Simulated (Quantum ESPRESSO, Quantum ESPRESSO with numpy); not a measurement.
# Strain and the band edges of NaF (Villiaumite), part 2 of 2

What does a small strain do to the gap and valleys of NaF (Villiaumite)?

Quantum ESPRESSO 7.5; DFT PBEsol, scalar-relativistic, plane waves, PseudoDojo norm-conserving pseudopotentials.

So far. Step 6 (Ground state of the strained cell: uniform, -1 %): The run ends at a pressure of 1.15 GPa. Step 8 (Ground state of the strained cell: along z, +1 %): The run ends at a pressure of -0.81 GPa.

## (10) Ground state of the strained cell: along z, -1 %

The opposite sign, so that central differences cancel the even orders.

The cell differs from the one that the last finished run ended in (a 3.297 → 3.265 Å, b 3.297 → 3.265 Å, α 60.2 → 59.8°, β 60.2 → 59.8°, γ 59.7 → 60.3°).

File scf.in:

```
&CONTROL
  calculation = 'scf'
  prefix      = 'x'
  outdir      = './tmp'
  pseudo_dir  = './pseudo'
  tprnfor     = .true.
  tstress     = .true.
/
&SYSTEM
  ibrav       = 0
  nat         = 2
  ntyp        = 2
  ecutwfc     = 88.0
  occupations = 'fixed'
  nbnd        = 10
/
&ELECTRONS
  conv_thr         = 1.0d-10
  mixing_beta      = 0.7
  electron_maxstep = 100
/
ATOMIC_SPECIES
 Na     22.9898  Na.upf
 F      18.9984  F.upf
CELL_PARAMETERS angstrom
     0.000000000    2.320000000    2.296800000
     2.320000000    0.000000000    2.296800000
     2.320000000    2.320000000    0.000000000
ATOMIC_POSITIONS crystal
 Na     0.000000000   0.000000000   0.000000000
 F      0.500000000   0.500000000   0.500000000
K_POINTS automatic
 8 8 8 0 0 0
```

Run with:

```sh
OMP_NUM_THREADS=1 mpirun -n 4 pw.x -nk 4 -in scf.in > scf.out
```

Output:

```text
[banner, memory and clock lines left out]
Program PWSCF v.7.5

     Message from routine setup:
     using ibrav=0 with symmetry is DISCOURAGED, use correct ibrav instead

     G-vector sticks info

     bravais-lattice index     =            0
     lattice parameter (alat)  =       6.1692  a.u.
     unit-cell volume          =     166.8498 (a.u.)^3
     number of atoms/cell      =            2
     number of atomic types    =            2
     number of electrons       =        16.00
[...]
atom    2 type  2   force =     0.00000000    0.00000000    0.00000000

     Total force =     0.000000     Total SCF correction =     0.000000

     Computing stress (Cartesian axis) and pressure

          total   stress  (Ry/bohr**3)                   (kbar)     P=        1.29
  -0.00001001   0.00000000   0.00000000           -1.47        0.00        0.00
   0.00000000  -0.00001001  -0.00000000            0.00       -1.47       -0.00
  -0.00000000   0.00000000   0.00004634           -0.00        0.00        6.82

     XML data file, charge density, pseudopotentials, collected wavefunctions
[key lines of the parts left out:]
!    total energy              =    -140.60900124 Ry
convergence has been achieved in  10 iterations
```

Run time: 6.7 s. Hardware: 4 MPI ranks of Arm Neoverse V1, shared host; peak memory 0.41 GiB; 26 s of CPU time.

The run ends at a pressure of 0.13 GPa.

## (11) Strained cell: along z, -1 %

File bands.in:

```
&CONTROL
  verbosity = 'high'
  calculation = 'bands'
  prefix      = 'x'
  outdir      = './tmp'
  pseudo_dir  = './pseudo'
/
&SYSTEM
  nbnd = 16
  ibrav       = 0
  nat         = 2
  ntyp        = 2
  ecutwfc     = 88.0
  occupations = 'fixed'
/
&ELECTRONS
  diago_full_acc = .true.
  diago_thr_init = 1.0d-9
  conv_thr         = 1.0d-10
  mixing_beta      = 0.7
  electron_maxstep = 100
/
ATOMIC_SPECIES
 Na     22.9898  Na.upf
 F      18.9984  F.upf
CELL_PARAMETERS angstrom
     0.000000000    2.320000000    2.296800000
     2.320000000    0.000000000    2.296800000
     2.320000000    2.320000000    0.000000000
ATOMIC_POSITIONS crystal
 Na     0.000000000   0.000000000   0.000000000
 F      0.500000000   0.500000000   0.500000000
K_POINTS crystal
 2
   0.000000000  0.000000000  0.000000000 1
   0.000000000  0.000000000  0.000000000 1
```

Run with:

```sh
OMP_NUM_THREADS=1 mpirun -n 4 pw.x -nk 4 -in bands.in > bands.out
```

Output:

```text
[banner, memory and clock lines left out]
Program PWSCF v.7.5

     Atomic positions and unit cell read from directory:
     ./tmp/x.save/

     Message from routine setup:
     using ibrav=0 with symmetry is DISCOURAGED, use correct ibrav instead

     Message from routine divide_et_impera:
     suboptimal parallelization: some nodes have no k-points

     G-vector sticks info

     bravais-lattice index     =            0
     lattice parameter (alat)  =       6.1692  a.u.
     unit-cell volume          =     166.8498 (a.u.)^3
     number of atoms/cell      =            2
[...]
Band Structure Calculation
     Davidson diagonalization with overlap

     Computing kpt #:     1  of     1 on this pool

     ethr =  1.00E-09,  avg # of iterations = 28.0

     End of band structure calculation

          k = 0.0000 0.0000 0.0000 (  2317 PWs)   bands (ev):

   -45.8612 -18.1108 -17.9133 -17.9133 -17.9103   0.8853   0.8860   0.8860
     7.1184  19.8344  19.8344  19.9074  22.5175  24.8303  25.1248  27.6258

          k = 0.0000 0.0000 0.0000 (  2317 PWs)   bands (ev):

   -45.8612 -18.1108 -17.9133 -17.9133 -17.9103   0.8853   0.8860   0.8860
     7.1184  19.8344  19.8344  19.9074  22.5175  24.8303  25.1248  27.6258

     XML data file, pseudopotentials, collected wavefunctions
```

It took 1.1 s on 4 MPI ranks; peak memory 0.41 GiB.

From the highest filled level of the list; bands 1 to 8 are filled. Levels at the listed points:

| k1 | k2 | k3 | band 6 (eV) | band 7 (eV) | band 8 (eV) | band 9 (eV) | band 10 (eV) | band 11 (eV) |
| --- | --- | --- | --- | --- | --- | --- | --- | --- |
| 0 | 0 | 0 | -7.00e-4 | 0 | 0 | 6.232 | 18.95 | 18.95 |
| 0 | 0 | 0 | -7.00e-4 | 0 | 0 | 6.232 | 18.95 | 18.95 |

## (12) Ground state of the strained cell: shear along [111], +1 %

A shear along [111] gives the trigonal potential and C44.

The cell differs from the one that the last finished run ended in (a 3.265 → 3.314 Å, b 3.265 → 3.314 Å, c 3.281 → 3.314 Å, α 59.8 → 58.7°, β 59.8 → 58.7°, γ 60.3 → 58.7°).

Edit scf.in of step 10 so:

```diff
@@ -25,5 +25,5 @@
 CELL_PARAMETERS angstrom
-     0.000000000    2.320000000    2.296800000
-     2.320000000    0.000000000    2.296800000
-     2.320000000    2.320000000    0.000000000
+     0.046400000    2.343200000    2.343200000
+     2.343200000    0.046400000    2.343200000
+     2.343200000    2.343200000    0.046400000
 ATOMIC_POSITIONS crystal
```

Run with:

```sh
OMP_NUM_THREADS=1 mpirun -n 4 pw.x -nk 4 -in scf.in > scf.out
```

Output:

```text
[banner, memory and clock lines left out]
Program PWSCF v.7.5

     Message from routine setup:
     using ibrav=0 with symmetry is DISCOURAGED, use correct ibrav instead

     G-vector sticks info

     bravais-lattice index     =            0
     lattice parameter (alat)  =       6.2628  a.u.
     unit-cell volume          =     168.4849 (a.u.)^3
     number of atoms/cell      =            2
     number of atomic types    =            2
     number of electrons       =        16.00
[...]
atom    2 type  2   force =    -0.00000000    0.00000000    0.00000000

     Total force =     0.000000     Total SCF correction =     0.000000

     Computing stress (Cartesian axis) and pressure

          total   stress  (Ry/bohr**3)                   (kbar)     P=       -3.65
  -0.00002481  -0.00003895  -0.00003895           -3.65       -5.73       -5.73
  -0.00003895  -0.00002481  -0.00003895           -5.73       -3.65       -5.73
  -0.00003895  -0.00003895  -0.00002481           -5.73       -5.73       -3.65

     XML data file, charge density, pseudopotentials, collected wavefunctions
[key lines of the parts left out:]
!    total energy              =    -140.60882741 Ry
convergence has been achieved in  10 iterations
```

Elapsed: 7.4 s, on 4 MPI ranks; peak memory 0.41 GiB; 29 s of CPU time.

The run ends at a pressure of -0.36 GPa.

## (13) Strained cell: shear along [111], +1 %

Edit bands.in of step 11 so:

```diff
@@ -26,5 +26,5 @@
 CELL_PARAMETERS angstrom
-     0.000000000    2.320000000    2.296800000
-     2.320000000    0.000000000    2.296800000
-     2.320000000    2.320000000    0.000000000
+     0.046400000    2.343200000    2.343200000
+     2.343200000    0.046400000    2.343200000
+     2.343200000    2.343200000    0.046400000
 ATOMIC_POSITIONS crystal
```

Run with:

```sh
OMP_NUM_THREADS=1 mpirun -n 4 pw.x -nk 4 -in bands.in > bands.out
```

Output:

```text
[banner, memory and clock lines left out]
Program PWSCF v.7.5

     Atomic positions and unit cell read from directory:
     ./tmp/x.save/

     Message from routine setup:
     using ibrav=0 with symmetry is DISCOURAGED, use correct ibrav instead

     Message from routine divide_et_impera:
     suboptimal parallelization: some nodes have no k-points

     G-vector sticks info

     bravais-lattice index     =            0
     lattice parameter (alat)  =       6.2628  a.u.
     unit-cell volume          =     168.4849 (a.u.)^3
     number of atoms/cell      =            2
[...]
Band Structure Calculation
     Davidson diagonalization with overlap

     Computing kpt #:     1  of     1 on this pool

     ethr =  1.00E-09,  avg # of iterations = 20.0

     End of band structure calculation

          k = 0.0000 0.0000 0.0000 (  2331 PWs)   bands (ev):

   -45.9638 -18.1635 -18.0167 -18.0167 -18.0125   0.7621   0.8465   0.8465
     6.9949  19.2445  19.9678  19.9678  22.3400  24.8165  24.8165  27.0549

          k = 0.0000 0.0000 0.0000 (  2331 PWs)   bands (ev):

   -45.9638 -18.1635 -18.0167 -18.0167 -18.0125   0.7621   0.8465   0.8465
     6.9949  19.2445  19.9678  19.9678  22.3400  24.8165  24.8165  27.0549

     XML data file, pseudopotentials, collected wavefunctions
```

Wall time 1 s (4 MPI ranks); peak memory 0.41 GiB; 3.8 s of CPU time.

From the highest filled level of the list; bands 1 to 8 are filled. Levels at the listed points:

| k1 | k2 | k3 | band 6 (eV) | band 7 (eV) | band 8 (eV) | band 9 (eV) | band 10 (eV) | band 11 (eV) |
| --- | --- | --- | --- | --- | --- | --- | --- | --- |
| 0 | 0 | 0 | -0.0845 | 0 | 0 | 6.148 | 18.4 | 19.12 |
| 0 | 0 | 0 | -0.0845 | 0 | 0 | 6.148 | 18.4 | 19.12 |

## (14) Ground state of the strained cell: shear along [111], -1 %

The opposite sign, so that central differences cancel the even orders.

The cell differs from the one that the last finished run ended in (a 3.314 → 3.248 Å, b 3.314 → 3.248 Å, c 3.314 → 3.248 Å, α 58.7 → 61.3°, β 58.7 → 61.3°, γ 58.7 → 61.3°).

Edit scf.in of step 12 so:

```diff
@@ -25,5 +25,5 @@
 CELL_PARAMETERS angstrom
-     0.046400000    2.343200000    2.343200000
-     2.343200000    0.046400000    2.343200000
-     2.343200000    2.343200000    0.046400000
+    -0.046400000    2.296800000    2.296800000
+     2.296800000   -0.046400000    2.296800000
+     2.296800000    2.296800000   -0.046400000
 ATOMIC_POSITIONS crystal
```

Run with:

```sh
OMP_NUM_THREADS=1 mpirun -n 4 pw.x -nk 4 -in scf.in > scf.out
```

Output:

```text
[banner, memory and clock lines left out]
Program PWSCF v.7.5

     Message from routine setup:
     using ibrav=0 with symmetry is DISCOURAGED, use correct ibrav instead

     G-vector sticks info

     bravais-lattice index     =            0
     lattice parameter (alat)  =       6.1388  a.u.
     unit-cell volume          =     168.4843 (a.u.)^3
     number of atoms/cell      =            2
     number of atomic types    =            2
     number of electrons       =        16.00
[...]
atom    2 type  2   force =     0.00000000    0.00000000    0.00000000

     Total force =     0.000000     Total SCF correction =     0.000000

     Computing stress (Cartesian axis) and pressure

          total   stress  (Ry/bohr**3)                   (kbar)     P=       -3.66
  -0.00002485   0.00003502   0.00003502           -3.66        5.15        5.15
   0.00003502  -0.00002485   0.00003502            5.15       -3.66        5.15
   0.00003502   0.00003502  -0.00002485            5.15        5.15       -3.66

     XML data file, charge density, pseudopotentials, collected wavefunctions
[key lines of the parts left out:]
!    total energy              =    -140.60883817 Ry
convergence has been achieved in  10 iterations
```

Run time: 7.4 s. Hardware: 4 MPI ranks; peak memory 0.41 GiB; 29 s of CPU time.

The run ends at a pressure of -0.37 GPa.

## (15) Strained cell: shear along [111], -1 %

Edit bands.in of step 13 so:

```diff
@@ -26,5 +26,5 @@
 CELL_PARAMETERS angstrom
-     0.046400000    2.343200000    2.343200000
-     2.343200000    0.046400000    2.343200000
-     2.343200000    2.343200000    0.046400000
+    -0.046400000    2.296800000    2.296800000
+     2.296800000   -0.046400000    2.296800000
+     2.296800000    2.296800000   -0.046400000
 ATOMIC_POSITIONS crystal
```

Run with:

```sh
OMP_NUM_THREADS=1 mpirun -n 4 pw.x -nk 4 -in bands.in > bands.out
```

Output:

```text
[banner, memory and clock lines left out]
Program PWSCF v.7.5

     Atomic positions and unit cell read from directory:
     ./tmp/x.save/

     Message from routine setup:
     using ibrav=0 with symmetry is DISCOURAGED, use correct ibrav instead

     Message from routine divide_et_impera:
     suboptimal parallelization: some nodes have no k-points

     G-vector sticks info

     bravais-lattice index     =            0
     lattice parameter (alat)  =       6.1388  a.u.
     unit-cell volume          =     168.4843 (a.u.)^3
     number of atoms/cell      =            2
[...]
Band Structure Calculation
     Davidson diagonalization with overlap

     Computing kpt #:     1  of     1 on this pool

     ethr =  1.00E-09,  avg # of iterations = 20.0

     End of band structure calculation

          k = 0.0000 0.0000 0.0000 (  2355 PWs)   bands (ev):

   -45.9636 -18.1635 -18.0179 -18.0138 -18.0138   0.7921   0.7921   0.8706
     6.9952  19.4739  19.4739  20.2333  22.3435  24.8169  24.8169  27.2371

          k = 0.0000 0.0000 0.0000 (  2355 PWs)   bands (ev):

   -45.9636 -18.1635 -18.0179 -18.0138 -18.0138   0.7921   0.7921   0.8706
     6.9952  19.4739  19.4739  20.2333  22.3435  24.8169  24.8169  27.2371

     XML data file, pseudopotentials, collected wavefunctions
```

Elapsed: 1 s, on 4 MPI ranks; peak memory 0.41 GiB.

From the highest filled level of the list; bands 1 to 8 are filled. Levels at the listed points:

| k1 | k2 | k3 | band 6 (eV) | band 7 (eV) | band 8 (eV) | band 9 (eV) | band 10 (eV) | band 11 (eV) |
| --- | --- | --- | --- | --- | --- | --- | --- | --- |
| 0 | 0 | 0 | -0.0785 | -0.0785 | 0 | 6.125 | 18.6 | 18.6 |
| 0 | 0 | 0 | -0.0785 | -0.0785 | 0 | 6.125 | 18.6 | 18.6 |

## (16) Deformation potentials

Levels of different cells share no zero. Differences between bands need none; single edges are taken against the potential at the nuclei and a deep semicore band.

This step: DFT PBEsol, scalar-relativistic, plane waves, PseudoDojo norm-conserving pseudopotentials (Quantum ESPRESSO with numpy post-processing).

Numbers from this step:

| Quantity | Value |
| --- | --- |
| bulk modulus | 47 GPa |
| conduction volume potential | -2.273 eV, from the deepest semicore band |
| valence volume potential | 2.925 eV, from the deepest semicore band |
| C11 | 98 GPa |
| C12 | 21.4 GPa |
| C44 | 27.2 GPa |
| shear deformation potential b | 0.028 eV (Bir-Pikus, valence band at Γ) |
| shear deformation potential d | -1.568 eV (Bir-Pikus, valence band at Γ) |
| effective acoustic potentials | 2.27, 3.47 eV, electrons and holes, as the scattering model takes them: the volume part, with a shear part where a uniaxial potential or b and d were obtained; below cubic symmetry the r.m.s. over the strain directions that were run, each counted once |
| volume deformation potential of the gap | -5.198 eV, dE_gap/dlnV |
| pressure coefficient of the gap | 110.6 meV/GPa |

Central differences at +-0.01; hydro per unit volume strain; trig: xy = yz = xz; mean over a degenerate set; potential at the nuclei: smooth potential under a Gaussian of 0.2 Å, mean over atoms; neither reference gives absolute potentials. Deformation, by row:

| strain | band | point | kx (Å⁻¹) | ky (Å⁻¹) | kz (Å⁻¹) | dE/d(strain), from the electrostatic potential at the nuclei (eV) | the same from the deepest semicore band (eV) | lowest branch less the mean (eV) | highest branch less the mean (eV) |
| --- | --- | --- | --- | --- | --- | --- | --- | --- | --- |
| hydro | conduction | Γ | 0 | 0 | 0 | -3.723 | -2.273 | - | - |
| hydro | valence | Γ | 0 | 0 | 0 | 1.475 | 2.925 | 0 | 0 |
| zz | conduction | Γ | 0 | 0 | 0 | -3.719 | -2.27 | - | - |
| zz | valence | Γ | 0 | 0 | 0 | 1.476 | 2.925 | -0.028 | 0.056 |
| trig | conduction | Γ | 0 | 0 | 0 | -0.011 | -0.006 | - | - |
| trig | valence | Γ | 0 | 0 | 0 | 0.008 | 0.013 | -5.432 | 2.716 |

One per cent more volume, by uniform scaling, moves the gap of 6.18 eV by -52 meV.

## (17) Outcome

```yaml
bulk_modulus: 47 GPa
conduction_volume_potential: -2.273 eV, from the deepest semicore band
valence_volume_potential: 2.925 eV, from the deepest semicore band
c11: 98 GPa
c12: 21.4 GPa
c44: 27.2 GPa
shear_deformation_potential_b: 0.028 eV (Bir-Pikus, valence band at Γ)
shear_deformation_potential_d: -1.568 eV (Bir-Pikus, valence band at Γ)
effective_acoustic_potentials: 2.27, 3.47 eV, electrons and holes, as the scattering model takes them: the volume part, with a shear part where a uniaxial potential or b and d were obtained; below cubic symmetry the r.m.s. over the strain directions that were run, each counted once
volume_deformation_potential_of_the_gap: -5.198 eV, dE_gap/dlnV
pressure_coefficient_of_the_gap: 110.6 meV/GPa
```

The gap changes by -5.20 eV per unit of uniform volume strain, and by 111 meV per GPa of hydrostatic pressure. Uniform shrinking of the cell opens the gap. Differences between bands need no reference. Shifts of a single edge depend on the reference, and neither one used here is absolute. Without spin–orbit coupling the valence top is threefold; the coupling would split off one band and change the heavy-hole masses.

[Launcher and loader lines and one remark on files are left out of these logs.]

[Logs are printed without paths, hosts, clocks, repeated set-up lines and the standing remarks that a program may print on its own settings, such as how far it seeks lower states.]

[Hosts, paths, dates, database ids (printed as entryN), source tags and the programs' standing remarks are cut or masked in the printed files.]
